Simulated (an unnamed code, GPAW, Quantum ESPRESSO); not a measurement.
# Monolayer MgCl2: surface electronic structure, part 8 of 9

Aim: the bands that angle-resolved photoemission would see on monolayer MgCl2, and the vacuum level.

unnamed code, Quantum ESPRESSO 7.5 and GPAW 26.7.0; DFT, LDA, plane-wave PAW, default files, scalar-relativistic (the session's first sound run).

So far. Step 2 (The crystal that the slab is cut from): At this lattice the functional leaves a pressure of -3.1 GPa, which narrows the bands against the functional's own equilibrium. Step 4 (Layer-resolved bands, DOS and potential): The largest force component on a free atom is 0.078 eV/Å. The relaxation held a dispersion term that this run leaves out, so the two needn't agree; the term doesn't enter the levels.

**10. GPAW with atomic orbitals**

This step: DFT, LDA, PAW datasets of GPAW, numerical atomic orbitals (LCAO), scalar-relativistic (GPAW 26.7.0).

An atomic-orbital basis pays off in large cells; this run shows what it costs in accuracy.

run.py

```python
import json
import numpy as np
from ase import Atoms
from ase.parallel import paropen
from gpaw import GPAW, PW, FermiDirac, Mixer, MixerDif, setup_paths

atoms = Atoms(['Cl', 'Cl', 'Mg', 'Mg', 'Cl', 'Cl'],
              cell=[[6.058625, 0.0, 0.0], [0.0, 3.454654, 0.0], [0.0, 0.0, 18.554065]],
              scaled_positions=[[0.25, -0.0, 0.595046], [0.75, 0.5, 0.560539], [0.5, 0.0, 0.5], [-0.0, 0.0, 0.5], [0.25, 0.5, 0.439461], [0.75, -0.0, 0.404954]],
              pbc=(True, True, True))
params = dict(mode='lcao',
              xc='LDA',
              kpts={'size': (4, 8, 1), 'gamma': True},
              occupations=FermiDirac(0.02),
              nbands=-10,
              maxiter=200,
              txt='gs.txt',
              basis='dzp',
              h=0.2,
              mixer=Mixer(0.05, 8, 80))
atoms.calc = calc = GPAW(**params)
atoms.get_potential_energy()
ef = calc.get_fermi_level()
nk, ns = len(calc.get_ibz_k_points()), calc.get_number_of_spins()
out = dict(free=atoms.get_potential_energy(force_consistent=True), ef=ef, nel=calc.get_number_of_electrons(), cell=atoms.cell[:], frac=atoms.get_scaled_positions(wrap=False),
           eig=[[calc.get_eigenvalues(k, s) for k in range(nk)] for s in range(ns)], forces=atoms.get_forces(apply_constraint=False))
out['v'] = calc.get_electrostatic_potential().mean(axis=(0, 1))
out['site_potential'] = calc.get_atomic_electrostatic_potentials()
dos = calc.dos(shift_fermi_level=False)
e = ef + np.arange(-30, 12, 0.05)
out['e'], out['dos'] = e - ef, dos.raw_dos(e, width=0.12)
kpts = [[0.5, 0.0, 0.0], [0.4375, 0.0, 0.0], [0.375, 0.0, 0.0], [0.3125, 0.0, 0.0], ..., [0.5, 0.03125, 0.0]]  # list cut here
bands = calc.fixed_density(kpts=kpts, symmetry='off', txt='bands.txt')
out['band_e'] = [[bands.get_eigenvalues(k, s) for k in range(len(kpts))] for s in range(ns)]
bands.write('bands.gpw', mode='all')
with paropen('out.json', 'w') as f:
    json.dump(out, f, default=lambda a: a.tolist())
```

Launch:

```
OMP_NUM_THREADS=1 mpirun -n 4 gpaw python run.py > run.log
```

Log:

```text
__  _  _
 | _ |_)|_||  |
 |__||  | ||/\| - 26.7.0

units:  Angstrom and eV
cores:  4
OpenMP: True

Versions:

Paths:

Git-hashes:

OMP_NUM_THREADS: 1

Environment variables:
  GPAW_CPUPY:          False
  GPAW_DEBUG:          False
  GPAW_MPI_BACKEND:    cgpaw
  GPAW_MPI_OPTIONS:    None
  GPAW_NO_C_EXTENSION: False
  GPAW_NO_GPU_MPI:     False
  GPAW_TRACE:          False
  GPAW_USE_GPUS:       False

Input parameters:
  mode=LCAO(),
  basis={'default': 'dzp'},
  h=0.2,
  kpts=MonkhorstPack(size=(4, 8, 1), gamma=True),
  maxiter=200,
  mixer=Pulay(name='pulay', nmaxold=8, beta=0.05, weight=80, sigma=0.015, g_ss=None),
  nbands=-10,
  occupations=Occupations(name='fermi-dirac', width=0.02, fixmagmom=False),
  xc=XC(name='LDA')
   .--------------.
  /|              |
 * |              |
 | |              |
 | |              |
 | |              |
 | |              |
 | |              |
 | |              |
 | |              |
 | |              |
 | | Cl      Cl   |
 | |              |
 Mg|    Mg        |
 | |  Cl          |
 | |              |
 | |        Cl    |
 | |              |
 | |              |
 | |              |
 | |              |
 | |              |
 | |              |
 | .--------------.
 |/              /
 *--------------*

Atoms  # Å, Bohr magnetons
|   | symbol |        x |        y |         z |    initial magnetic moments |
|---|--------|----------|----------|-----------|-----------------------------|
| 0 |     Cl | 1.514656 | 0.000000 | 11.040522 | ( 0.0000,  0.0000,  0.0000) |
| 1 |     Cl | 4.543969 | 1.727327 | 10.400277 | ( 0.0000,  0.0000,  0.0000) |
| 2 |     Mg | 3.029313 | 0.000000 |  9.277033 | ( 0.0000,  0.0000,  0.0000) |
| 3 |     Mg | 0.000000 | 0.000000 |  9.277033 | ( 0.0000,  0.0000,  0.0000) |
| 4 |     Cl | 1.514656 | 1.727327 |  8.153788 | ( 0.0000,  0.0000,  0.0000) |
| 5 |     Cl | 4.543969 | 0.000000 |  7.513543 | ( 0.0000,  0.0000,  0.0000) |

Unit cell  # Å
| periodic |        x |        y |         z |   lengths |    angles |
|----------|----------|----------|-----------|-----------|-----------|
|      yes | 6.058625 | 0.000000 |  0.000000 |  6.058625 | 90.000000 |
|      yes | 0.000000 | 3.454654 |  0.000000 |  3.454654 | 90.000000 |
|      yes | 0.000000 | 0.000000 | 18.554065 | 18.554065 | 90.000000 |

Number of symmetries: 4
Symmetry operations  # r_c * U_cc + t_c -> r_c
|   | kind |            matrix            |
|---|------|------------------------------|
| 0 |  E   |  1, 0, 0,  0, 1, 0,  0, 0, 1 |
| 1 |  σ   |  1, 0, 0,  0,-1, 0,  0, 0, 1 |
| 2 |  C2  | -1, 0, 0,  0, 1, 0,  0, 0,-1 |
| 3 |  i   | -1, 0, 0,  0,-1, 0,  0, 0,-1 |

BZ-sampling:
  Number of BZ points: 32
  Number of IBZ points: 15

  Monkhorst-Pack size: [4, 8, 1]
  Monkhorst-Pack shift: [0.125, 0.0625, 0.0]

K-points  # in reciprocal-cell coordinates
|     |                                coordinates |     weight |
|-----|--------------------------------------------|------------|
|   0 | (  0.00000000,   0.00000000,   0.00000000) | 0.03125000 |
|   1 | (  0.00000000,   0.12500000,   0.00000000) | 0.06250000 |
|   2 | (  0.00000000,   0.25000000,   0.00000000) | 0.06250000 |
|   3 | (  0.00000000,   0.37500000,   0.00000000) | 0.06250000 |
|   4 | (  0.00000000,   0.50000000,   0.00000000) | 0.03125000 |
|   5 | (  0.25000000,   0.00000000,   0.00000000) | 0.06250000 |
|   6 | (  0.25000000,   0.12500000,   0.00000000) | 0.12500000 |
|   7 | (  0.25000000,   0.25000000,   0.00000000) | 0.12500000 |
|   8 | (  0.25000000,   0.37500000,   0.00000000) | 0.12500000 |
|   9 | (  0.25000000,   0.50000000,   0.00000000) | 0.06250000 |
| ... |                                            |            |
|  14 | (  0.50000000,   0.50000000,   0.00000000) | 0.03125000 |

basis functions: 90
Spin-components: 1 (collinear spins)
Bands:           34
Projectors:      30
Spin-degeneracy: 2
Datatype:        <class 'complex'>

  Storage: CPU
  Wave functions: 734_400 bytes (183_600 per core)

Parallelization:
  kpt:    4
  domain: 1
  band:   1

Density:
  Valence electrons: 48.0
  Components: 1
  Grid points: [32 16 92]
  Charge: 0.0  # |e|

Potential:
  Grid points: [32 16 92]

species:
  Cl:
    name:    Chlorine
    Z:       17.0
    valence: 7
    core:    10
    charge:  0.0  # [|e|]
    file:    Cl.LDA.gz
    compensation charges:
      type: gauss
      rc: 0.25  # [Å]
      lmax: 2
    cutoffs:
      filter: 1.40  # [Å]
      core: 1.49  # [Å]
    projectors
    | kind |    occ | energy [eV] | rcut [Å] |
    |------|--------|-------------|----------|
    |   3s |  2.000 |     -20.688 |    0.794 |
    |   3p |  5.000 |      -8.701 |    0.794 |
    |    s |        |       6.523 |    0.794 |
    |    p |        |      18.511 |    0.794 |
    |    d |        |       0.000 |    0.794 |

    LCAO basis set for Cl:
      Name: dzp
      File: Cl.dzp.basis.gz
      Number of radial functions: 5
      Number of spherical harmonics: 13
        l=0, rc=5.1719 Bohr: 3s-sz confined orbital
        l=1, rc=6.2656 Bohr: 3p-sz confined orbital
        l=0, rc=2.8281 Bohr: 3s-dz split-valence wave
        l=1, rc=3.5156 Bohr: 3p-dz split-valence wave
        l=2, rc=6.2656 Bohr: d-type Gaussian polarization
      Number of RI-basis functions 0

  Mg:
    name:    Magnesium
    Z:       12.0
    valence: 10
    core:    2
    charge:  0.0  # [|e|]
    file:    Mg.LDA.gz
    compensation charges:
      type: gauss
      rc: 0.33  # [Å]
      lmax: 2
    cutoffs:
      filter: 1.86  # [Å]
      core: 0.54  # [Å]
    projectors
    | kind |    occ | energy [eV] | rcut [Å] |
    |------|--------|-------------|----------|
    |   2s |  2.000 |     -79.291 |    1.090 |
    |   3s |  2.000 |      -4.782 |    1.090 |
    |   2p |  6.000 |     -46.725 |    1.085 |
    |   3p |  0.000 |      -1.374 |    1.085 |
    |    d |        |       0.000 |    1.037 |

    LCAO basis set for Mg:
      Name: dzp
      File: Mg.dzp.basis.gz
      Number of radial functions: 9
      Number of spherical harmonics: 19
        l=0, rc=2.7969 Bohr: 2s-sz confined orbital
        l=0, rc=9.2344 Bohr: 3s-sz confined orbital
        l=1, rc=3.1406 Bohr: 2p-sz confined orbital
        l=1, rc=12.7188 Bohr: 3p-sz confined orbital
        l=0, rc=1.8125 Bohr: 2s-dz split-valence wave
        l=0, rc=5.5156 Bohr: 3s-dz split-valence wave
        l=1, rc=2.0938 Bohr: 2p-dz split-valence wave
        l=1, rc=7.7969 Bohr: 3p-dz split-valence wave
        l=1, rc=9.2344 Bohr: p-type Gaussian polarization
      Number of RI-basis functions 0

Reference energy: -60930.978567  # eV

eigensolver:
[...]
|      yes | 6.058625 | 0.000000 |  0.000000 |  6.058625 | 90.000000 |
|      yes | 0.000000 | 3.454654 |  0.000000 |  3.454654 | 90.000000 |
|      yes | 0.000000 | 0.000000 | 18.554065 | 18.554065 | 90.000000 |

Number of symmetries: 4
Symmetry operations  # r_c * U_cc + t_c -> r_c
|   | kind |            matrix            |
|---|------|------------------------------|
| 0 |  E   |  1, 0, 0,  0, 1, 0,  0, 0, 1 |
| 1 |  σ   |  1, 0, 0,  0,-1, 0,  0, 0, 1 |
| 2 |  C2  | -1, 0, 0,  0, 1, 0,  0, 0,-1 |
| 3 |  i   | -1, 0, 0,  0,-1, 0,  0, 0,-1 |

BZ-sampling:
  Number of BZ points: 32
  Number of IBZ points: 15

  Monkhorst-Pack size: [4, 8, 1]
  Monkhorst-Pack shift: [0.125, 0.0625, 0.0]

K-points  # in reciprocal-cell coordinates
|     |                                coordinates |     weight |
|-----|--------------------------------------------|------------|
|   0 | (  0.00000000,   0.00000000,   0.00000000) | 0.03125000 |
|   1 | (  0.00000000,   0.12500000,   0.00000000) | 0.06250000 |
|   2 | (  0.00000000,   0.25000000,   0.00000000) | 0.06250000 |
|   3 | (  0.00000000,   0.37500000,   0.00000000) | 0.06250000 |
|   4 | (  0.00000000,   0.50000000,   0.00000000) | 0.03125000 |
|   5 | (  0.25000000,   0.00000000,   0.00000000) | 0.06250000 |
|   6 | (  0.25000000,   0.12500000,   0.00000000) | 0.12500000 |
|   7 | (  0.25000000,   0.25000000,   0.00000000) | 0.12500000 |
|   8 | (  0.25000000,   0.37500000,   0.00000000) | 0.12500000 |
|   9 | (  0.25000000,   0.50000000,   0.00000000) | 0.06250000 |
| ... |                                            |            |
|  14 | (  0.50000000,   0.50000000,   0.00000000) | 0.03125000 |

basis functions: 90
Spin-components: 1 (collinear spins)
Bands:           34
Projectors:      30
Spin-degeneracy: 2
Datatype:        <class 'complex'>

  Storage: CPU
  Wave functions: 734_400 bytes (183_600 per core)

Parallelization:
  kpt:    4
  domain: 1
  band:   1

Density:
  Valence electrons: 48.0
  Components: 1
  Grid points: [32 16 92]
  Charge: 0.0  # |e|

Potential:
  Grid points: [32 16 92]

species:
  Cl:
    name:    Chlorine
    Z:       17.0
    valence: 7
    core:    10
    charge:  0.0  # [|e|]
    file:    Cl.LDA.gz
    compensation charges:
      type: gauss
      rc: 0.25  # [Å]
      lmax: 2
    cutoffs:
      filter: 1.40  # [Å]
      core: 1.49  # [Å]
    projectors
    | kind |    occ | energy [eV] | rcut [Å] |
    |------|--------|-------------|----------|
    |   3s |  2.000 |     -20.688 |    0.794 |
    |   3p |  5.000 |      -8.701 |    0.794 |
    |    s |        |       6.523 |    0.794 |
    |    p |        |      18.511 |    0.794 |
    |    d |        |       0.000 |    0.794 |

    LCAO basis set for Cl:
      Name: dzp
      File: Cl.dzp.basis.gz
      Number of radial functions: 5
      Number of spherical harmonics: 13
        l=0, rc=5.1719 Bohr: 3s-sz confined orbital
        l=1, rc=6.2656 Bohr: 3p-sz confined orbital
        l=0, rc=2.8281 Bohr: 3s-dz split-valence wave
        l=1, rc=3.5156 Bohr: 3p-dz split-valence wave
        l=2, rc=6.2656 Bohr: d-type Gaussian polarization
      Number of RI-basis functions 0

  Mg:
    name:    Magnesium
    Z:       12.0
    valence: 10
    core:    2
    charge:  0.0  # [|e|]
    file:    Mg.LDA.gz
    compensation charges:
      type: gauss
      rc: 0.33  # [Å]
      lmax: 2
    cutoffs:
      filter: 1.86  # [Å]
      core: 0.54  # [Å]
    projectors
    | kind |    occ | energy [eV] | rcut [Å] |
    |------|--------|-------------|----------|
    |   2s |  2.000 |     -79.291 |    1.090 |
    |   3s |  2.000 |      -4.782 |    1.090 |
    |   2p |  6.000 |     -46.725 |    1.085 |
    |   3p |  0.000 |      -1.374 |    1.085 |
    |    d |        |       0.000 |    1.037 |

    LCAO basis set for Mg:
      Name: dzp
      File: Mg.dzp.basis.gz
      Number of radial functions: 9
      Number of spherical harmonics: 19
        l=0, rc=2.7969 Bohr: 2s-sz confined orbital
        l=0, rc=9.2344 Bohr: 3s-sz confined orbital
        l=1, rc=3.1406 Bohr: 2p-sz confined orbital
        l=1, rc=12.7188 Bohr: 3p-sz confined orbital
        l=0, rc=1.8125 Bohr: 2s-dz split-valence wave
        l=0, rc=5.5156 Bohr: 3s-dz split-valence wave
        l=1, rc=2.0938 Bohr: 2p-dz split-valence wave
        l=1, rc=7.7969 Bohr: 3p-dz split-valence wave
        l=1, rc=9.2344 Bohr: p-type Gaussian polarization
      Number of RI-basis functions 0

Reference energy: -60930.978567  # eV

eigensolver:
  <gpaw.new.lcao.eigensolver.LCAOEigensolver object at 0x13e092e75ac0>
density mixing:
  Pulay-Mixer
  Linear mixing parameters: 0.05
  Old densities: 8
  Fourier metric: weight=80, sigma=0.015

occupation numbers:
  Fermi-Dirac:
    width: 0.0200  # eV

FastPoissonSolver using
    Stencil: 6*3+1=19 point O(h^6) finite-difference Laplacian
    FFT axes: [np.int64(0), np.int64(1), np.int64(2)]
    FST axes: []

xc functional:
  name: None
interpolation: tri-quintic # 5. degree polynomial

convergence criteria:
- Maximum [total energy] change in last 3 cyles: 0.0005 eV / valence electron
- Maximum integral of absolute [dens]ity change: 0.0001 electrons / valence electron
- Maximum integral of absolute [eigenst]ate change: 4e-08 eV^2 / valence electron
maximum number of iterations: 200

SCF iterations
|iter     |      energy | eigst |  dens |
|---------|-------------|-------|-------|
|iter:   1|  -21.370103 |      c|       |
|iter:   2|  -21.303609 |      c| -1.39 |
|iter:   3|  -21.019790 |      c| -1.42 |
|iter:   4|  -21.009016 |      c| -1.71 |
|iter:   5|  -20.975490 |      c| -1.99 |
|iter:   6|  -20.974548 |      c| -2.56 |
|iter:   7|  -20.974533c|      c| -3.12 |
|iter:   8|  -20.974398c|      c| -3.13 |
|iter:   9|  -20.974393c|      c| -4.01c|

Converged in 9 steps
Energy contributions relative to reference atoms: (reference = -60930.978567)

Energy contributions:
  Kinetic:          34.870731
  Coulomb:         -29.159122
  Zero:              0.377593
  External:          0.000000
  Xc:              -27.063596
  Entropy:          -0.000000
  Spinorbit:         0.000000
  ----------------------------
  Free energy:     -20.974393
  Extrapolated:    -20.974393

dipole moment: (-8.739092, -35.834028, 0.000000)  # |e|*Ang

Fermi level: -1.648
Eigenvalues  # (at kpt = [0.000, 0.000, 0.000])
| band index |      eig [eV] | occ [0-2] |
|------------|---------------|-----------|
|          0 |       -78.678 |     2.000 |
|        ... |               |           |
|         16 |        -7.039 |     2.000 |
|         17 |        -6.685 |     2.000 |
|         18 |        -6.080 |     2.000 |
|         19 |        -5.884 |     2.000 |
|         20 |        -5.867 |     2.000 |
|         21 |        -5.697 |     2.000 |
|         22 |        -4.596 |     2.000 |
|         23 |        -4.494 |     2.000 |
|         24 |         0.180 |     0.000 |
|         25 |         1.069 |     0.000 |
|         26 |         2.293 |     0.000 |
|         27 |         3.384 |     0.000 |
|         28 |         4.440 |     0.000 |
|         29 |         4.660 |     0.000 |
|         30 |         5.802 |     0.000 |
|         31 |         5.867 |     0.000 |
|        ... |               |           |
|         33 |         6.825 |     0.000 |

Gap: 4.674 eV
Transition (v -> c):
  (s=0, k=0, n=23, [0.00, 0.00, 0.00]) -> (s=0, k=0, n=24, [0.00, 0.00, 0.00])
No difference between direct/indirect transitions

Forces  # eV/Ang
|        x |       y |        z |
|----------|---------|----------|
|  0.00000 | 0.00000 |  0.32828 |  # Cl   0
| -0.00000 | 0.00000 |  0.27715 |  # Cl   1
|  0.00000 | 0.00000 |  0.00000 |  # Mg   2
|  0.00000 | 0.00000 |  0.00000 |  # Mg   3
|  0.00000 | 0.00000 | -0.27715 |  # Cl   4
| -0.00000 | 0.00000 | -0.32828 |  # Cl   5

```

Numbers from this step:

```
free energy                                                         : -20.97 eV
Fermi energy                                                        : -1.648 eV
gap on the k-mesh                                                   : 4.674 eV
ionisation potential, upper face                                    : 7.667 eV
upper vacuum level less the lowest empty level (Kohn–Sham affinity) : 2.993 eV
ionisation potential, lower face                                    : 7.667 eV
```

A(k,E), total over k along the path and E. Zero: valence-band maximum.

Ten even steps from '_' (0.05 eV⁻¹) to '@' (4.66 eV⁻¹), each cell a mean:
```
==--..........__..------++++**++====--====::......++**++====
....::::::....__::..__....::--======--::::::::--++::........
________....::----::----::........----========++++==--..____
----::......::....::::::::::::::....::----====--....::====--
::::--::........::______________..::::----::____________....
______..::::::..____________________________________________
____________________________________________________________
____________________________________________________________
____________________________________________________________
____________________________________________________________
____________________________________________________________
____________________________________________________________
____________________________________________________________
==============::..__________________________________..::--==
::::::::::::::==++--::....________________......--======::::
----==++****************++==----====++**********++==--------
++++####****++++**##@@@@@@@@@@@@@@@@@@@@@@@@@@@@@@%%##**++++
@@%%##++======--::::::--++**####%%%%%%%%%%##++==--::--==##@@
++++==------==++++==++++********==--::....::--==++++**%%##++
----==++======++**##++--------------::::::::::::--++**==----
==------------------====----::::::----========++****++======
::::--::........::--======--::::::....____..--====::........
```
Columns: k along the path (Å⁻¹) from 0 to 2.86 (not evenly spaced); rows upwards: E (eV) from -4.85 to 7.81.

(Part 8 of 9 ends here.)

[Logs are printed without paths, hosts, clocks, repeated set-up lines and the standing remarks that a program may print on its own settings, such as how far it seeks lower states.]

[Hosts, paths, dates, database ids (printed as entryN), source tags and the programs' standing remarks are cut or masked in the printed files.]

[Maps of the electrostatic potential energy from the unnamed code leave out the sawtooth potential of an applied field or a dipole correction, so their vacuum need not be flat; work functions include it.]
